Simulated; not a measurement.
# Lattice dynamics of HfS2 (P-3m1), part 2 of 2

How does HfS2 (P-3m1) vibrate, and is this structure a minimum?

DFT PBEsol, scalar-relativistic, plane waves, PAW.

So far: The structure; Bringing the structure to rest. The relaxed cell has a = 3.593, c = 5.946 Å (conventional setting).

## (3) Tight relaxation

Phonons need a cell at rest on their own settings, so the relaxation is repeated with tight tolerances on forces and stress, using the mesh and the filling of the phonon run that follows.

File input.yaml:

```yaml
crystal:
  lattice:
    - [3.5928724946, 0.0, 0.0]
    - [-1.7964362473, 3.1115188529, 0.0]
    - [0.0, 0.0, 5.9463616126]
  atoms:
    - { symbol: Hf, position: [0.0, 0.0, 0.0] }
    - { symbol: S, position: [0.6666666667, 0.3333333333, 0.7562732401] }
    - { symbol: S, position: [0.3333333333, 0.6666666667, 0.2437267599] }
kpoints:
  mp_grid: { grid: [9, 9, 4] }
hamiltonian:
  xc: pbesol
scf:
  occupations: { method: fixed }
output:
  forces: true
  stress: true
  eigenvalues: true
relax:
  adjacent_minimum: "off"
  f_tol: 0.001
  max_steps: 60
  cell: { stress_tol: 0.01 }
```

Command:

```bash
$ dft run input.yaml --threads 4 --pin off --max-ram 14336MiB --backend cpu --events-out ev --progress --plain --runs-dir out
```

Numbers of over 12 decimals in the logs are rounded to 6 here.

Output:

```text
[...]
Crystal: 3 atoms, lattice volume = 66.476 Å³
Basis set: ecut = 420 eV, 1291 PW (Γ), exchange–correlation on 50×50×80 points (8 copies of the dense FFT grid, shifted against one another)
Bands: 23, of which v1, the nominal top of the filled ones, is band 19 counted from 1 (18 counted from 0)
Symmetry: 12 space group operations
[...]
k-points: 43 of 324
[...]
k-point 42: bands = [... 15 lower, 5.2387, 6.7985, 7.1586, 7.1586, 11.8170, 12.3356, 12.3356, 15.3325]
--- Relaxed structure (3 steps of the walk, 2 accepted, 1 SCFs on fresh bases) ---
[...]
cell:  # Å, volume = 66.4783 Å³
    - [3.593051, 0, 0]
    - [-1.796526, 3.111674, 0]
    - [0, 0, 5.945970]
  atoms:
    - { symbol: Hf, position: [0, 0, 0] }
    - { symbol: S, position: [0.666667, 0.333333, 0.756291] }
    - { symbol: S, position: [0.333333, 0.666667, 0.243709] }
[key lines of the parts left out:]
SCF converged after 8 iterations
Free energy (F): -17372.573464 eV
Fermi energy:    9.030382 eV
P = ⅓ Tr σ = -0.0001 GPa (-0.001 kbar)
```

Elapsed: 4 s, on 4 threads of Arm Neoverse V2, shared host; peak memory 0.41 GiB; 14 s of CPU time.

Little changed from the start: no atom moved by 0.005 Å and no cell edge by 0.1 %.

Numbers from this step:

```yaml
pressure: -9.74e-5 GPa
gap_on_the_k_mesh: 0.9618 eV
```

The largest force component left is 0.040 meV/Å and the pressure is 0.000 GPa, within the tolerances set. The cell now holds 22.16 Å³/atom.

## (4) Linear response at the zone centre

The zone centre is the only wavevector solved here; it holds the modes that light can see, as far as symmetry allows. The response to a homogeneous field gives the Born charges and the dielectric tensor.

File input.yaml:

```yaml
crystal:
  lattice:
    - [3.5930514579, 0.0, 0.0]
    - [-1.796525729, 3.1116738397, 0.0]
    - [0.0, 0.0, 5.9459698503]
  atoms:
    - { symbol: Hf, position: [0.0, 0.0, 0.0] }
    - { symbol: S, position: [0.6666666667, 0.3333333333, 0.7562906862] }
    - { symbol: S, position: [0.3333333333, 0.6666666667, 0.2437093138] }
kpoints:
  mp_grid: { grid: [9, 9, 4] }
hamiltonian:
  xc: pbesol
scf:
  occupations: { method: fixed }
output:
  eigenvalues: true
phonons:
  method: dfpt
  dielectric: true
  rigid_motions: translations
```

Output:

```text
[...]
Crystal: 3 atoms, lattice volume = 66.478 Å³
Basis set: ecut = 420 eV, 1291 PW (Γ), exchange–correlation on 50×50×80 points (8 copies of the dense FFT grid, shifted against one another)
Bands: 23, of which v1, the nominal top of the filled ones, is band 19 counted from 1 (18 counted from 0)
Symmetry: 12 space group operations
k-points: 95 of 324 (irreducible under 2 space group operations, time reversal used)
[...]
SCF iter   1: F=—  HF=-17372.581477 eV  |F-HF|=—  |Δ(HF+E_count)|=         —  Δρ=5.45e-3  dr2=3.93e-2  ethr=1.77e-3  ⟨swp⟩=4.9  Hψ=8246  notcnv=0  defer=178
[...]
SCF iter  11: F=-17372.573464 eV  HF=-17372.573464 eV  |F-HF|=7.28e-12  |Δ(HF+E_count)|=  1.82e-11  Δρ=1.05e-7  dr2=1.28e-11  ethr=1.00e-12  ⟨swp⟩=6.0  Hψ=10849  notcnv=0
SCF 1 converged in 11 iterations: F = -17372.573464 eV  dr2 = 1.28e-11
[...]
NSCF: frozen V_eff on 4 k-points
DFPT response loops at Γ: preconditioner auto → Resta (q_TF=auto, 2.485 Å⁻¹)  ε∞=7.9 (no band partly filled); β = 1.00, the filter's whole step (`scf.mixing.beta` (0.50) is not read by the response loops at its default; to damp them type it under 1.00, their step now; it binds the ground state too); Broyden in place of MSR1
── the response to a field inside a basis, on 12×12×6 k-points: an SCF that follows is theirs, and a resumed run solves both again ──
Bands: 20, of which v1, the nominal top of the filled ones, is band 19 counted from 1 (18 counted from 0)
k-points: 234 of 864 (irreducible under 4 space group operations)
[...]
Eigensolver: Dense (234 Hₖ)
SCF iter   1: F=—  HF=-17372.570555 eV  |F-HF|=—  |Δ(HF+E_count)|=         —  Δρ=1.43e-4  dr2=6.43e-6  ethr=1.00e-1
[...]
SCF iter   4: F=-17372.570554 eV  HF=-17372.570554 eV  |F-HF|=9.24e-9  |Δ(HF+E_count)|=   9.80e-8  Δρ=1.06e-5  dr2=2.58e-8  ethr=6.11e-10
SCF 1 converged in 4 iterations: F = -17372.570554 eV  dr2 = 2.58e-8
[...]
WARN: field response: ε∞ stands inside a basis, on 12×12×6 points; the force constants stand on the 9×9×4 k-mesh, whose period is 12.00 times the interband length at k = (0.0000, 0.0000, 0.0000), direct gap 1.941 eV, under 14: take them and everything formed from them as unconverged, and compare with a denser kpoints.mp_grid
SCF converged after 11 iterations
Free energy (F): -17372.573464 eV
[...]
Internal energy: -17372.573464 eV  (E = F + TS)
E sigma→0 (E₀):  -17372.573464 eV
Fermi energy:    9.030381 eV
[...]
--- Band table (eV; the first three rows and the last of 95) ---
  k-point 0: bands = [... 15 lower, 6.2538, 8.9952, 9.0294, 9.0294, 10.9703, 10.9703, 11.5280, 14.4768]
  k-point 1: bands = [... 15 lower, 6.2713, 8.1114, 8.9679, 8.9679, 10.9507, 10.9507, 11.7688, 14.6734]
  k-point 2: bands = [... 15 lower, 6.2891, 7.1578, 8.9075, 8.9075, 10.9309, 10.9309, 11.8763, 14.8861]
  k-point 94: bands = [... 15 lower, 6.4813, 6.7783, 6.9539, 7.8837, 11.5005, 11.5966, 13.1815, 14.3495]
--- Phonons (Γ-DFPT): 4 representative perturbations + reference, on 95 of 324 k-points (Σ response iterations 14) ---
  k mesh reduced under 2 symmetry operations, with k and −k counted as one. Each operation leaves every solved perturbation unchanged. A smaller set is not considered because the run solves the response to a homogeneous field
  ASR residual: 1.767e-4 → 0.000e0 eV/Å²; symmetrization residual: 6.267e-5 eV/Å²
  ASR residual per site (eV/Å²): 4.88e-5 1.77e-4 1.77e-4
  Γ frequencies (cm⁻¹): 0.00 0.00 0.00 149.99 149.99 257.41 257.41 304.57 323.37
  ε∞ (high-frequency dielectric tensor):
       10.858175    -0.000000    -0.000000
       -0.000000    10.858175    -0.000000
       -0.000000    -0.000000     5.329432
  ε⁰ (static dielectric tensor: ions relaxed, cell fixed):
       43.040714     0.000000    -0.000000
        0.000000    43.040714    -0.000000
       -0.000000    -0.000000     5.907503
  ε⁰ − ε∞ (ionic part):
       32.182539     0.000000    -0.000000
        0.000000    32.182539    -0.000000
       -0.000000    -0.000000     0.578071
  softest optical mode at Γ: 149.99 cm⁻¹; the repairs (sum rule, projections) moved no ω² at Γ by more than (2.51 cm⁻¹)²
  Born effective charges Z* (e; rows j = field, columns β = displacement):
    site 0:
         6.79269   -0.00000   -0.00000
        -0.00000    6.79269   -0.00000
        -0.00000   -0.00000    1.84864
    site 1:
        -3.39635    0.00000    0.00000
         0.00000   -3.39635    0.00000
         0.00000    0.00000   -0.92432
    site 2:
        -3.39635    0.00000    0.00000
         0.00000   -3.39635    0.00000
         0.00000    0.00000   -0.92432
  Z* charge neutrality: 4.329e-3 e pre-enforcement
  solved inside a basis spanned on kpoints, on 12×12×6 k-points, its susceptibility summed on 18×18×10: ε∞ is read to err by 3.5e-2, Z* by 5.2e-2 e (field_mesh: kpoints solves on kpoints); Z* is corrected for what the basis lacks
  optical modes at Γ without the LO–TO term, one row a degenerate level:
      ω (cm⁻¹)  modes    IR ((D/Å)²/amu)
        149.99      2            45.1315
        257.41      2             0.0000
        304.57      1             1.6714
        323.37      1             0.0000
  optical modes at Γ + LO–TO along q̂ = [1.0000, 0.0000, 0.0000]:
      ω (cm⁻¹)  modes    IR ((D/Å)²/amu)
        149.99      1            22.5658
        257.41      2             0.0000
        298.62      1            22.5658
        304.57      1             1.6714
        323.37      1             0.0000
  optical modes at Γ + LO–TO along q̂ = [0.0000, 1.0000, 0.0000]:
      ω (cm⁻¹)  modes    IR ((D/Å)²/amu)
        149.99      1            22.5658
        257.41      2             0.0000
        298.62      1            22.5658
        304.57      1             1.6714
        323.37      1             0.0000
  optical modes at Γ + LO–TO along q̂ = [0.0000, 0.0000, 1.0000]:
      ω (cm⁻¹)  modes    IR ((D/Å)²/amu)
        149.99      2            45.1315
        257.41      2             0.0000
        320.66      1             1.6714
        323.37      1             0.0000
```

Elapsed: 91 s, on 4 threads; peak memory 1.3 GiB; 5.9 min of CPU time.

This step gave:

```yaml
sum_rule_residual_before_enforcement: 1.77e-4 eV/Å²
miss_of_the_charge_sum_rule: 0.004329 e
estimated_error_of_the_dielectric_tensor: 0.03502
estimated_error_of_the_born_charges: 0.05166 e
point_group: -3m
highest_optical_mode_at_the_zone_centre_no_lo_to_term: 323.4 cm⁻¹
lowest_optical_zone_centre_mode: 150.0 cm⁻¹
mean_high_frequency_dielectric_constant: 9.015
largest_born_charge_third_of_the_trace: 5.145 e
mean_static_dielectric_constant: 30.66
top_of_the_zone_centre_spectrum_with_the_field: 323.4 cm⁻¹
```

Without the LO-TO term. Patterns of degenerate modes are one choice out of their space. Modes at Γ, with each element's share of the kinetic energy:

| mode | frequency (cm⁻¹) | symmetry | Hf % | S % |
| --- | --- | --- | --- | --- |
| 1 | 0.0 | acoustic | 74 | 26 |
| 2 | 0.0 | acoustic | 74 | 26 |
| 3 | 0.0 | acoustic | 74 | 26 |
| 4 | 150.0 | Eu | 26 | 74 |
| 5 | 150.0 | Eu | 26 | 74 |
| 6 | 257.4 | Eg | 0 | 100 |
| 7 | 257.4 | Eg | 0 | 100 |
| 8 | 304.6 | A2u | 26 | 74 |
| 9 | 323.4 | A1g | 0 | 100 |

Displacements in mode 4 (150.0 cm⁻¹), the largest set to 1:
```
Hf1  0.00 -0.36  0.00
S2   0.00  1.00  0.00
S3   0.00  1.00  0.00
```

Displacements in mode 9 (323.4 cm⁻¹), the largest set to 1:
```
Hf1  0.00  0.00  0.00
S2   0.00  0.00  1.00
S3   0.00  0.00 -1.00
```

Optical modes at the zone centre, without and with the macroscopic field of the longitudinal modes; each column is sorted by frequency, so a row need not hold one and the same mode. Modes with and without the field, by row:

| rank among optical modes | no field (cm⁻¹) | q along (1, 0, 0) (cm⁻¹) | q along (0, 0, 1) (cm⁻¹) |
| --- | --- | --- | --- |
| 1 | 150 | 150 | 150 |
| 2 | 150 | 257.4 | 150 |
| 3 | 257.4 | 257.4 | 257.4 |
| 4 | 257.4 | 298.6 | 257.4 |
| 5 | 304.6 | 304.6 | 320.7 |
| 6 | 323.4 | 323.4 | 323.4 |

Born charge (rows field, columns displacement) (e), principal values of the symmetric part by kind of site:

| atom | atoms with these values | low | middle | high | mean |
| --- | --- | --- | --- | --- | --- |
| Hf1 | 1 | 1.85 | 6.79 | 6.79 | 5.14 |
| S2 | 2 | -3.40 | -3.40 | -0.92 | -2.57 |

In full for S2:

```
-3.40  0.00  0.00
 0.00 -3.40  0.00
 0.00  0.00 -0.92
```

High-frequency dielectric tensor:

```
10.86  0.00  0.00
 0.00 10.86  0.00
 0.00  0.00  5.33
```

Static dielectric tensor (ions relaxed, fixed cell):

```
43.04  0.00  0.00
 0.00 43.04  0.00
 0.00  0.00  5.91
```

Transverse modes. Lines of the infrared spectrum (strongest = 100):

| position (cm⁻¹) | label | relative intensity |
| --- | --- | --- |
| 150 | Eu | 100 |
| 257 | Eg | 0.0 |
| 305 | A2u | 3.7 |
| 323 | A1g | 0.0 |

Before it was imposed, the acoustic sum rule was missed by 1.8e-4 eV/Å² and the charge sum rule by 0.0043 e. Small misses are needed for a sound result but don't prove that mesh and cutoff are converged. The lowest optical mode is real, 150 cm⁻¹.

The log warns of the k mesh: “the force constants stand on the 9×9×4 k-mesh, whose period is 12.00 times the interband length at k = (0.0000, 0.0000, 0.0000), direct gap 1.941 eV, under 14: take them and everything formed from them as unconverged”.

## (5) Summary of results

```
space group after relaxation (within 0.01 Å)            : P-3m1
volume per atom                                         : 22.2 Å³
gap on the k-mesh                                       : 0.962 eV
highest optical mode at the zone centre (no LO-TO term) : 323 cm⁻¹
top of the zone-centre spectrum with the field          : 323 cm⁻¹
lowest optical zone-centre mode                         : 150 cm⁻¹
mean high-frequency dielectric constant                 : 9.02
mean static dielectric constant                         : 30.7
largest Born charge (third of the trace)                : 5.14 e
imaginary modes at Γ (the only wavevector solved)       : none
```

The structure is stable against zone-centre distortions, since no mode there is imaginary; other wavevectors were not solved, so zone-boundary instabilities are untested. Without the field, the optical modes at Γ span 150 to 323 cm⁻¹. No dispersion was computed. The highest mode in this list at Γ, 323.4 cm⁻¹, is mostly motion of S (100 % of the kinetic energy). The macroscopic field leaves the top of the zone-centre spectrum where it is. Lattice motion raises the mean dielectric constant from 9.015 to 30.66. The strongest infrared line is at 150 cm⁻¹. With the field response the log warns that the k mesh is coarse for the force constants too, so the frequencies may not be converged. Spin-orbit coupling is left out, which can matter for the heavy elements here. These are harmonic frequencies at zero temperature: anharmonic shifts, linewidths and thermal expansion are left out.

Computed beside measured:

| quantity | measured | PBEsol, PAW |
| --- | --- | --- |
| lattice constant a (Å) | 3.63 | 3.593 (-1.0 %) |
| lattice constant c (Å) | 5.86 | 5.946 (+1.5 %) |
| band gap (gap on the k-mesh) (eV) | 1.96 | 0.96 (-1.00 eV) |

Measured values from pmc:9565717 (2022) and arxiv:2210.12074 (2022).

How well it matches: The lattice constant a is off by -1.0 %: fair agreement. The lattice constant c is off by +1.5 %: fair agreement. The band gap is off by -1.00 eV. Local and semilocal functionals usually give gaps below the measured ones. The computed gap is read on a k-mesh, which can miss the band edges. Spin-orbit coupling, left out here, can change the gap with such heavy elements. Zero-point and thermal motion shift the measured gap. The grades are ours: good and fair within 0.7 and 1.5 % for the lattice constant a and 0.8 and 2 % for the lattice constant c. Zero-point motion and thermal expansion are not in the computed lattice constants.

[Logs are printed without paths, hosts, clocks, repeated set-up lines and the standing remarks that a program may print on its own settings, such as how far it seeks lower states.]

[Hosts, paths, dates, database ids (printed as entryN), source tags and the programs' standing remarks are cut or masked in the printed files.]
